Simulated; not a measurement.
**HfIN (layers cut from the bulk crystal): the gap up the ladder of methods**

Wanted: a ladder of band gaps for HfIN (layers cut from the bulk crystal), cheapest first.

Calculated with an electronic-structure code; density functionals, hybrids and G0W0, plane waves, PAW.

Report form: the programs' logs are mostly left out.

### Step 1. The structure

The cell holds 6 atoms: 2 I, 2 Hf and 2 N. Cell: a = 3.641 Å, b = 3.641 Å, c = 36.900 Å, α = 90.0°, β = 90.0°, γ = 120.0°. It derives from HfIN. Vacuum lies along c.

The structure was relaxed with PBEsol-D3(BJ). At the settings of the band run the largest force is still 0.11 eV/Å. The runs that relaxed it are not among those shown. Spin-orbit coupling is left out unless a step names it. The Coulomb interaction is cut off across the vacuum.

### Step 2. PBEsol on the 6×6×1 mesh

Levels along a band path, at the cheap level, show where the edges lie and whether the meshes to come will hold them.

This step: DFT, PBEsol, plane waves, PAW; PAW set soft_1.

input.yaml

```yaml
crystal:
  lattice:
    - [3.6411327964, 0.0, 0.0]
    - [-1.8205663982, 3.1533135003, 0.0]
    - [0.0, 0.0, 36.9]
  atoms:
    - { symbol: I, position: [0.6069530733, 0.3930469267, 0.406882821] }
    - { symbol: Hf, position: [0.27361974, 0.72638026, 0.4657295367] }
    - { symbol: "N", position: [0.9402864067, 0.0597135933, 0.4764556396] }
    - { symbol: "N", position: [0.27361974, 0.72638026, 0.5235443604] }
    - { symbol: Hf, position: [0.9402864067, 0.0597135933, 0.5342704633] }
    - { symbol: I, position: [0.6069530733, 0.3930469267, 0.593117179] }
  periodic: [true, true, false]
kpoints:
  mp_grid: { grid: [6, 6, 1] }
  band_path:
    path:
      - [0, 0, 0]
      - [0.5, 0, 0]
      - [0.3333333333333, 0.3333333333333, 0]
      - [0, 0, 0]
    npoints: 10
hamiltonian:
  xc: pbesol
  pseudopotentials: { kind: paw, paw: { folder: soft_1 }, xc_functional: pbe }
scf:
  occupations: { method: fermi_dirac, width: 0.02 }
  n_extra_bands: 6
output:
  eigenvalues: true
  forces: true
  stress: true
  write_density: true
  write_potential: true
  elf: true
  volumetric_format: npy
```

On the command line:

```bash
$ dft run input.yaml --threads 2 --pin off --max-ram 92160MiB --backend cuda --events-out ev --progress --plain --runs-dir out --devices 1 --max-vram 13GiB
```

Wall time 14 s (1 × NVIDIA H100 80GB HBM3 (shared by 6 runs) with 2 threads of AMD EPYC 7R13 (Zen 3), shared host); peak memory 1.1 GiB; 11 s of CPU time.

This step gave:

```
filled bands                    : 48
gap                             : 0.8845 eV
valence top at                  : Γ
conduction bottom at            : K
least direct gap                : 2.111 eV
cell height                     : 36.9 Å
thickness between outer atoms   : 6.872 Å
ionisation potential (top face) : 4.912 eV
electron affinity (top face)    : 4.028 eV
```

The gap is indirect, with the least direct gap 1.23 eV higher.

### Step 3. PBEsol+SOC on the 6×6×1 mesh

Spin-orbit coupling can split or shift the edges; a non-collinear run measures by how much.

This step: DFT, PBEsol with spin-orbit coupling, plane waves, PAW; PAW set soft_1.

input.yaml, the sections that differ from step 2:

```yaml
kpoints:
  mp_grid: { grid: [6, 6, 1] }
  band_path:
    path: [[0.0, 0.0, 0.0], [0.5, 0.0, 0.0], [0.3333333333, 0.3333333333, 0.0]]
    npoints: 1
hamiltonian:
  xc: pbesol
  pseudopotentials: { kind: paw_fr, paw: { folder: soft_1 }, xc_functional: pbe }
scf:
  occupations: { method: fermi_dirac, width: 0.02 }
  n_extra_bands: 12
magnetization:
  noncollinear: true
  spin_orbit: true
# crystal, output: as in step 2
```

Wall time 16 s (1 × NVIDIA H100 80GB HBM3 (shared by 6 runs) with 2 threads); peak memory 1.4 GiB.

This step gave:

| Property | Result |
| --- | --- |
| gap | 0.4694 eV |
| valence top at | Γ |
| conduction bottom at | K |
| least direct gap | 1.628 eV |
| cell height | 36.9 Å |
| thickness between outer atoms | 6.872 Å |
| ionisation potential (top face) | 4.487 eV |
| electron affinity (top face) | 4.018 eV |

The gap stands −0.42 eV against PBEsol.

### Step 4. HSE06 on the 6×6×1 mesh

HSE06 mixes in a quarter of exact exchange at short range. Exchange couples all pairs of k points, which makes a full band path dear, so levels are read on the mesh and at chosen points.

This step: DFT, HSE06, plane waves, PAW; PAW set soft_1.

Edit input.yaml of step 3 so:

```diff
@@ -19,14 +19,9 @@
 hamiltonian:
-  xc: pbesol
-  pseudopotentials: { kind: paw_fr, paw: { folder: soft_1 }, xc_functional: pbe }
+  xc: hse06
+  pseudopotentials: { kind: paw, paw: { folder: soft_1 } }
 scf:
-  occupations: { method: fermi_dirac, width: 0.02 }
-  n_extra_bands: 12
-magnetization:
-  noncollinear: true
-  spin_orbit: true
+  occupations: { method: fixed }
+  n_extra_bands: 6
 output:
   eigenvalues: true
-  forces: true
-  stress: true
   write_density: true
```

Elapsed: 49 s, on 1 × NVIDIA H100 80GB HBM3 (shared by 6 runs) with 2 threads; peak memory 2 GiB; 46 s of CPU time.

This step gave:

- gap: 1.740 eV
- valence top at: Γ
- conduction bottom at: K
- least direct gap: 2.960 eV
- ionisation potential (top face): 5.445 eV
- electron affinity (top face): 3.704 eV

The gap stands +0.86 eV against PBEsol.

### Step 5. G0W0@PBEsol, 6×6×1 mesh, 504 empty bands, screening to 65 eV, PAW set soft_1 files

Now the one-shot GW correction: screening in the RPA, then the self-energy of the levels asked for. This step takes PAW set soft_1 files.

This step: G0W0 on PBEsol, plane waves, PAW; PAW set soft_1.

Edit input.yaml of step 4 so:

```diff
@@ -15,16 +15,13 @@
   mp_grid: { grid: [6, 6, 1] }
-  band_path:
-    path: [[0.0, 0.0, 0.0], [0.5, 0.0, 0.0], [0.3333333333, 0.3333333333, 0.0]]
-    npoints: 1
 hamiltonian:
-  xc: hse06
-  pseudopotentials: { kind: paw, paw: { folder: soft_1 } }
+  xc: pbesol
+  pseudopotentials: { kind: paw, paw: { folder: soft_1 }, xc_functional: pbe }
 scf:
   occupations: { method: fixed }
-  n_extra_bands: 6
-output:
-  eigenvalues: true
-  write_density: true
-  write_potential: true
-  elf: true
-  volumetric_format: npy
+  convergence: { dr2_threshold: 1.0e-10 }
+gw:
+  n_empty_bands: 504
+  ecut_chi: 65.0
+  qp_bands: [v2, c2]
+  qp_kpoints: band_edges
+  screening: { model: contour_deformation }
```

Run time: 58 s. Hardware: 1 × NVIDIA H100 80GB HBM3 (shared by 6 runs) with 2 threads; peak memory 2.1 GiB; 68 s of CPU time.

This step gave:

| Item | Value |
| --- | --- |
| bands summed | 552 |
| plane waves in the screening matrix | 547 |
| G0W0 gap on the mesh | 2.371 eV |
| k of the valence top | 0, 0, 0 |
| k of the conduction bottom | 0.3333, 0.3333, 0 |
| starting gap on the mesh | 0.8845 eV |
| least direct G0W0 gap on the computed points | 3.263 eV |

The gap on the mesh goes from 0.88 eV to 2.37 eV, a correction of +1.49 eV. Between the two edge states, bare exchange in place of the xc potential would open the gap by 6.66 eV, and correlation takes back 5.18 eV.

### Step 6. The ladder

Times are wall times on 1 × NVIDIA H100 80GB HBM3 (shared by 6 runs) with 2 threads of AMD EPYC 7R13 (Zen 3), shared host, good to a factor of about two. G0W0 rows are gaps on the mesh, lowered by the amount that the mesh misses the start's edges, a rough step that assumes the same correction there, and left as they are where G0W0 moved an edge. Each GW time includes its own self-consistent start, and the row with a band path holds that path's cost.

| level | mesh | empty bands, cutoff | gap (eV) | least direct gap (eV) | time |
| --- | --- | --- | --- | --- | --- |
| PBEsol | 6×6×1 | - | 0.88 | 2.11 | 14 s |
| PBEsol+SOC | 6×6×1 | - | 0.47 | 1.63 | 16 s |
| HSE06 | 6×6×1 | - | 1.74 | 2.96 | 49 s |
| G0W0@PBEsol | 6×6×1 | 504, 65 eV | 2.37 | - | 58 s |

### Step 7. Summary of results

| Quantity | Value |
| --- | --- |
| PBEsol | 0.88 eV |
| PBEsol+SOC | 0.47 eV |
| HSE06 | 1.74 eV |
| G0W0@PBEsol | 2.37 eV (552 bands) |
| how G0W0 is read | gap on the mesh, lowered by the amount that the mesh misses the start's edges, a rough step that assumes the same correction there |
| known limits | not at the basis limit; coarse mesh for a sheet; no spin-orbit coupling |

**Reading.** No functional comes within 0.25 eV of G0W0@PBEsol. Of the functionals, HSE06 lies nearest G0W0@PBEsol (−0.63 eV). Spin-orbit coupling changes the PBEsol gap by −0.42 eV; only rows marked SOC hold it. Bands and cutoff are finite, so the gap is not at the basis limit. The miss can reach some tenths of an eV and take either sign; the mesh is an error of its own. The mesh in the plane is coarse for a sheet; gap and any exciton binding can still move on denser ones.

[Paths, hosts, dates, memory and timing lines, banners, echoed tables and standing remarks are left out of the program output.]

[Logs are printed without paths, hosts, clocks, repeated set-up lines and the standing remarks that a program may print on its own settings, such as how far it seeks lower states.]

[Runs of the session that timed out or met a known fault of the program may be left out.]

[Cells called generated may have been cut or substituted from an entry of the Crystallography Open Database or the Materials Project.]

[Hosts, paths, dates, database ids (printed as entryN), source tags and the programs' standing remarks are cut or masked in the printed files.]
